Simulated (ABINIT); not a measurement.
# Quasiparticle gap of Mg2Ge (Fm-3m) in ABINIT, part 3 of 3

How does a plane-wave GW calculation on Mg2Ge (Fm-3m) run from the first input to the gap?

ABINIT 10.8.3; PBE and many-body steps on it, plane waves. Known limits of the many-body steps: not at the basis limit; mesh may overstate the screening; no spin-orbit coupling; coarse k mesh.

So far. Step 3 (Bands along the symmetry lines): The gap is 0.135 eV, as in the run before at this level. Step 4 (Empty states on the mesh, 4×4×4 mesh, 120 bands): On this mesh the gap is 0.135 eV.

The database entry behind the starting cell differs from later determinations by our own check (0.1 to 0.3 % short, probably kX units), so it need not match the best structure at ambient conditions.

### Step 5. Screening, 4×4×4 mesh, 110 bands, screening to 119.7 eV

The RPA dielectric matrix is built and inverted for each q.

This step: RPA screening on PBE, plane waves, norm-conserving pseudopotentials.

run.abi

```
acell 3*1.0 Angstrom
rprim 
  -0.000000000000 3.189000000000 3.189000000000
  3.189000000000 -0.000000000000 3.189000000000
  3.189000000000 3.189000000000 -0.000000000000
ntypat 2
znucl 12 32
natom 3
typat 1 1 2
xred 
  0.250000000000 0.250000000000 0.250000000000
  0.750000000000 0.750000000000 0.750000000000
  0.000000000000 0.000000000000 0.000000000000
pp_dirpath "pseudos"
pseudos "Mg.upf, Ge.upf"
ecut 56
ngkpt 4 4 4
nshiftk 1
shiftk 0 0 0
kptopt 1
chksymbreak 0
istwfk *1
occopt 1
irdwfk 1
optdriver 3
nband 110
ecuteps 4.4
inclvkb 2
awtr 1
symchi 1
indata_prefix "in"
outdata_prefix "out"
tmpdata_prefix "tmp"
```

Started as:

```bash
OMP_NUM_THREADS=1 mpirun -n 4 abinit run.abi > log
```

Numbers of over 12 decimals in the logs are rounded to 6 here.

Output:

```text
.Version 10.8.3 of ABINIT. v10.8.2 released Aug 2026.

 Symmetries : space group Fm -3 m (#225); Bravais cF (face-center cubic)
[... echo of the input left out ...]
== DATASET  1 ==================================================================
-   mpi_nproc: 4, omp_nthreads: 1 (-1 if OMP is not activated)

--- !DatasetInfo
iteration_state: {dtset: 1, }
dimensions: {natom: 3, nkpt: 8, mband: 110, nsppol: 1, nspinor: 1, nspden: 1, mpw: 8801, }
cutoff_energies: {ecut:  56.0, pawecutdg:  -1.0, }
electrons: {nelect:   4.20000000E+01, charge:   0.00000000E+00, occopt:   1.00000000E+00, tsmear:   1.00000000E-02, }

 SCREENING: Calculation of the susceptibility and dielectric matrices

 Based on a program developped by R.W. Godby, V. Olevano, G. Onida, and L. Reining.
 Incorporated in ABINIT by V. Olevano, G.-M. Rignanese, and M. Torrent.
.Using double precision arithmetic ; gwpc =  8

[... cell and pseudopotentials left out ...]
--------------------------------------------------------------------------------

 ==== K-mesh for the wavefunctions ====
 Number of points in the irreducible wedge :     8
[... list of points left out ...]
 Together with 48 symmetry operations and time-reversal symmetry
 yields    64 points in the full Brillouin Zone.

 ==== Q-mesh for the screening function ====
 Number of points in the irreducible wedge :     8
[... list of points left out ...]
 Together with 48 symmetry operations and time-reversal symmetry
 yields    64 points in the full Brillouin Zone.

 setmesh: FFT mesh size selected  =    40x   40x   40
          total number of points  =        64000

 vcoul_init : cutoff-mode = AUXILIARY_FUNCTION
 q-points for optical limit:   1
     1)      0.000010    0.000020    0.000030

- screening: taking advantage of time-reversal symmetry
- Maximum band index for partially occupied states nbvw = 21
- Remaining bands to be divided among processors   nbcw = 89
- Number of bands treated by each node ~22

 Number of electrons calculated from density =   42.0000; Expected =   42.0000
 average of density, n =  0.095953
 r_s =    1.3550
 omega_plasma =   29.8803 [eV]

 calculating chi0 at frequencies [eV] :
  1    0.000000E+00    0.000000E+00
  2    0.000000E+00    2.988031E+01

--------------------------------------------------------------------------------
  q-point number  1        q = ( 0.000000, 0.000000, 0.000000) [r.l.u.]
--------------------------------------------------------------------------------
[... chi0 elements left out ...]
 For q-point:  0.000010 0.000020 0.000030
  dielectric constant =  37.3294
  dielectric constant without local fields =  41.9590

  Average fulfillment of the sum rule on Im[epsilon] for q-point    1 :     35.87  [%]
[... wings left out ...]
  q-point number  2        q = ( 0.250000, 0.000000, 0.000000) [r.l.u.]
--------------------------------------------------------------------------------
[... chi0 elements left out ...]
  Average fulfillment of the sum rule on Im[epsilon] for q-point    2 :     40.96  [%]

 [... 6 further q-points ...]
```

Run time: 47 s. Hardware: 4 MPI ranks of AMD EPYC 9R45, shared host; peak memory 2.1 GiB; 3.1 min of CPU time.

This step gave:

- ε∞ with local fields, on this mesh, along the program's q direction: 37.33
- the same without local fields: 41.96
- plasma frequency: 29.88 eV
- plane waves in the screening matrix: 181

Local fields lower ε∞ by 11 %.

### Step 6. Self-energy, 4×4×4 mesh, 110 bands, screening to 119.7 eV

The self-energy is evaluated for the states that the input lists, and the levels follow from it, in one-shot runs by the linearised quasiparticle equation.

This step: G0W0 on PBE, plane waves, norm-conserving pseudopotentials.

Changes to run.abi since step 5:

```diff
@@ -24,8 +24,17 @@
 irdwfk 1
-optdriver 3
+optdriver 4
 nband 110
+gwcalctyp 0
+ecutsigx 56
+symsigma 1
+nkptgw 2
+kptgw 
+  0.0000000000 0.0000000000 0.0000000000
+  0.5000000000 0.5000000000 0.0000000000
+bdgw 
+  19 25
+  20 23
 ecuteps 4.4
-inclvkb 2
-awtr 1
-symchi 1
+irdscr 1
+ppmodel 1
 indata_prefix "in"
```

Output:

```text
.Version 10.8.3 of ABINIT. v10.8.2 released Aug 2026.

 Symmetries : space group Fm -3 m (#225); Bravais cF (face-center cubic)
[... echo of the input left out ...]
== DATASET  1 ==================================================================
-   mpi_nproc: 4, omp_nthreads: 1 (-1 if OMP is not activated)

--- !DatasetInfo
iteration_state: {dtset: 1, }
dimensions: {natom: 3, nkpt: 8, mband: 110, nsppol: 1, nspinor: 1, nspden: 1, mpw: 8801, }
cutoff_energies: {ecut:  56.0, pawecutdg:  -1.0, }
electrons: {nelect:   4.20000000E+01, charge:   0.00000000E+00, occopt:   1.00000000E+00, tsmear:   1.00000000E-02, }

 SIGMA: Calculation of the GW corrections

 Based on a program developped by R.W. Godby, V. Olevano, G. Onida, and L. Reining.
 Incorporated in ABINIT by V. Olevano, G.-M. Rignanese, and M. Torrent.
.Using double precision arithmetic ; gwpc =  8

[... cell and pseudopotentials left out ...]
--------------------------------------------------------------------------------

 ==== K-mesh for the wavefunctions ====
 Number of points in the irreducible wedge :     8
[... list of points left out ...]
 Together with 48 symmetry operations and time-reversal symmetry
 yields    64 points in the full Brillouin Zone.

 ==== Q-mesh for screening function ====
 Number of points in the irreducible wedge :     8
[... list of points left out ...]
 Together with 48 symmetry operations and time-reversal symmetry
 yields    64 points in the full Brillouin Zone.

 vcoul_init : cutoff-mode = AUXILIARY_FUNCTION
 q-points for optical limit:   1
     1)      0.000010    0.000020    0.000030
 setmesh: FFT mesh size selected  =    60x   60x   60
          total number of points  =       216000

 Number of electrons calculated from density =   42.0000; Expected =   42.0000
 average of density, n =  0.095953
 r_s =    1.3550
 omega_plasma =   29.8803 [eV]

 === KS Band Gaps ===
  >>>> For spin  1
   Minimum direct gap =   1.0453 [eV], located at k-point      :   0.0000  0.0000  0.0000
   Fundamental gap    =   0.1347 [eV], Top of valence bands at :   0.0000  0.0000  0.0000
                                       Bottom of conduction at :   0.5000  0.5000  0.0000
 SIGMA fundamental parameters:
 PLASMON POLE MODEL  1
 number of plane-waves for SigmaX                 8801
 number of plane-waves for SigmaC and W            181
 number of plane-waves for wavefunctions          8801
 number of bands                                   110
 number of independent spin polarizations            1
 number of spinorial components                      1
 number of k-points in IBZ                           8
 number of q-points in IBZ                           8
 number of symmetry operations                      48
 number of k-points in BZ                           64
 number of q-points in BZ                           64
 number of frequencies for dSigma/dE                 9
 frequency step for dSigma/dE [eV]                0.25
 number of omega for Sigma on real axis              0
 max omega for Sigma on real axis  [eV]           0.00
 zcut for avoiding poles [eV]                     0.10

 EPSILON^-1 parameters (SCR file):
 dimension of the eps^-1 matrix on file            181
 dimension of the eps^-1 matrix used               181
 number of plane-waves for wavefunctions          8801
 number of bands                                   110
 number of q-points in IBZ                           8
 number of frequencies                               2
 number of real frequencies                          1
 number of imag frequencies                          1

 matrix elements of self-energy operator (all in [eV])

 Perturbative Calculation

--- !SelfEnergy_ee
iteration_state: {dtset: 1, }
kpoint     : [   0.000,    0.000,    0.000, ]
spin       : 1
KS_gap     :    1.045
QP_gap     :    1.600
Delta_QP_KS:    0.554
data: !SigmaeeData |
     Band     E0 <VxcDFT>   SigX SigC(E0)      Z dSigC/dE  Sig(E)    E-E0       E
       19   4.964 -11.379 -12.605   0.752   0.776  -0.289 -11.747  -0.368   4.596
       20   4.964 -11.379 -12.605   0.752   0.776  -0.289 -11.747  -0.368   4.596
       21   4.964 -11.379 -12.605   0.752   0.776  -0.289 -11.747  -0.368   4.596
       22   6.009 -11.247  -7.331  -3.677   0.781  -0.280 -11.060   0.187   6.196
       23   7.774  -9.833  -5.688  -3.985   0.775  -0.291  -9.709   0.124   7.898
       24   7.774  -9.833  -5.688  -3.985   0.775  -0.291  -9.709   0.124   7.898
       25   7.774  -9.833  -5.688  -3.985   0.775  -0.291  -9.709   0.124   7.898

--- !SelfEnergy_ee
iteration_state: {dtset: 1, }
kpoint     : [   0.500,    0.500,    0.000, ]
spin       : 1
KS_gap     :    2.156
QP_gap     :    2.538
Delta_QP_KS:    0.382
data: !SigmaeeData |
     Band     E0 <VxcDFT>   SigX SigC(E0)      Z dSigC/dE  Sig(E)    E-E0       E
       20   2.942 -10.548 -12.606   1.429   0.764  -0.309 -11.028  -0.480   2.462
       21   2.942 -10.548 -12.606   1.429   0.764  -0.309 -11.028  -0.480   2.462
       22   5.099  -8.133  -4.808  -3.450   0.789  -0.267  -8.232  -0.098   5.000
       23   5.507  -9.743  -6.202  -3.517   0.783  -0.278  -9.724   0.019   5.526

== END DATASET(S) ==============================================================
================================================================================

 -outvars: echo values of variables after computation  --------
           etotal      0.0000000000E+00
            nband         110
             nkpt           8
          spgroup         225
 [... the other variables as echoed above ...]

 Calculation completed.
```

Wall time 7.4 s (4 MPI ranks); peak memory 1.8 GiB.

Numbers from this step:

```yaml
g0w0_gap_on_the_points_computed: 0.4040 eV
starting_gap_on_the_mesh: 0.1350 eV
k_of_the_valence_top: 0, 0, 0
k_of_the_conduction_bottom: 0.5, 0.5, 0
z_at_the_valence_top: 0.776
z_at_the_conduction_bottom: 0.789
least_direct_g0w0_gap_on_the_computed_points: 1.600 eV
```

The gap on the mesh goes from 0.13 eV to 0.40 eV, a correction of +0.27 eV.

Limits: finite bands, cutoff and mesh; no spin-orbit coupling; coarse k mesh. v1 is the top filled band, c1 the lowest empty one. The levels before and after the correction (eV, zero at the valence-band top of each column):

|  | conduction bottom | valence top |
| --- | --- | --- |
| Kohn-Sham | 0.13 | 0.00 |
| G0W0 | 0.40 | 0.00 |

|  | level | energy (eV) |
| --- | --- | --- |
| Kohn-Sham | Γ v3-v1 | 0.000 |
| Kohn-Sham | Γ c1 | 1.045 |
| Kohn-Sham | Γ c2-c4 | 2.811 |
| Kohn-Sham | (0.5 0.5 0) v2-v1 | -2.022 |
| Kohn-Sham | (0.5 0.5 0) c1 | 0.135 |
| Kohn-Sham | (0.5 0.5 0) c2 | 0.543 |
| G0W0 | Γ v3-v1 | 0.000 |
| G0W0 | Γ c1 | 1.600 |
| G0W0 | Γ c2-c4 | 3.302 |
| G0W0 | (0.5 0.5 0) v2-v1 | -2.134 |
| G0W0 | (0.5 0.5 0) c1 | 0.404 |
| G0W0 | (0.5 0.5 0) c2 | 0.930 |

### Step 7. Where the time went

Times are wall times on 4 MPI ranks of AMD EPYC 9R45, shared host, good to a factor of about two.

| step | time | share | memory (GiB) |
| --- | --- | --- | --- |
| ground state | 21 s | 15 % | 0.6 |
| bands along the symmetry lines | 27 s | 20 % | 0.55 |
| empty states on the mesh | 34 s | 25 % | 0.53 |
| screening | 47 s | 34 % | 2.1 |
| self-energy | 7.4 s | 5 % | 1.8 |

### Step 8. Results

| Item | Value |
| --- | --- |
| PBE gap | 0.13 eV, indirect |
| G0W0 gap on the mesh | 0.40 eV |
| GW settings | 4×4×4 mesh, 110 bands, screening to 119.7 eV, Godby-Needs plasmon pole |
| known limits | not at the basis limit; mesh may overstate the screening; no spin-orbit coupling; coarse k mesh |

In words: G0W0 moves the gap on the mesh from 0.13 eV to 0.40 eV (+0.27 eV), with Z of 0.78 and 0.79 at the edges. Local fields lower the RPA ε∞ on this mesh from 41.96 to 37.33. Only 2 of the mesh's irreducible points were corrected, so a valley elsewhere could overtake. Bands and cutoff are finite, so the gap is not at the basis limit. The miss can reach some tenths of an eV and take either sign; the mesh is an error of its own. In the G0W0 run levels were corrected at 2 k points alone, so a gap called «on the mesh» is the least over those, and an edge elsewhere would be missed. The 4×4×4 mesh is coarse for this cell, which bears on the long-range parts of exchange and screening. The RPA ε∞ on this mesh reaches over 25; with a narrow direct gap a coarse mesh can overstate it, and the correction is then too small. The many-body steps are scalar-relativistic: spin-orbit coupling is not in them.

[Paths, hosts, dates, memory and timing lines, banners, echoed tables and standing remarks are left out of the program output.]

[Logs are printed without paths, hosts, clocks, repeated set-up lines and the standing remarks that a program may print on its own settings, such as how far it seeks lower states.]

[Runs of the session that timed out or met a known fault of the program may be left out.]

[Hosts, paths, dates, database ids (printed as entryN), source tags and the programs' standing remarks are cut or masked in the printed files.]

[G0W0 gaps are taken among the corrected bands and points alone; a level outside them can change the order at an edge.]

[Where the unnamed code stands beside ABINIT at settings called matched, ABINIT's density can come from a denser mesh and the files from another edition; pairs whose starting gaps differed by over 0.03 eV were left out, so agreement reads better than it is.]
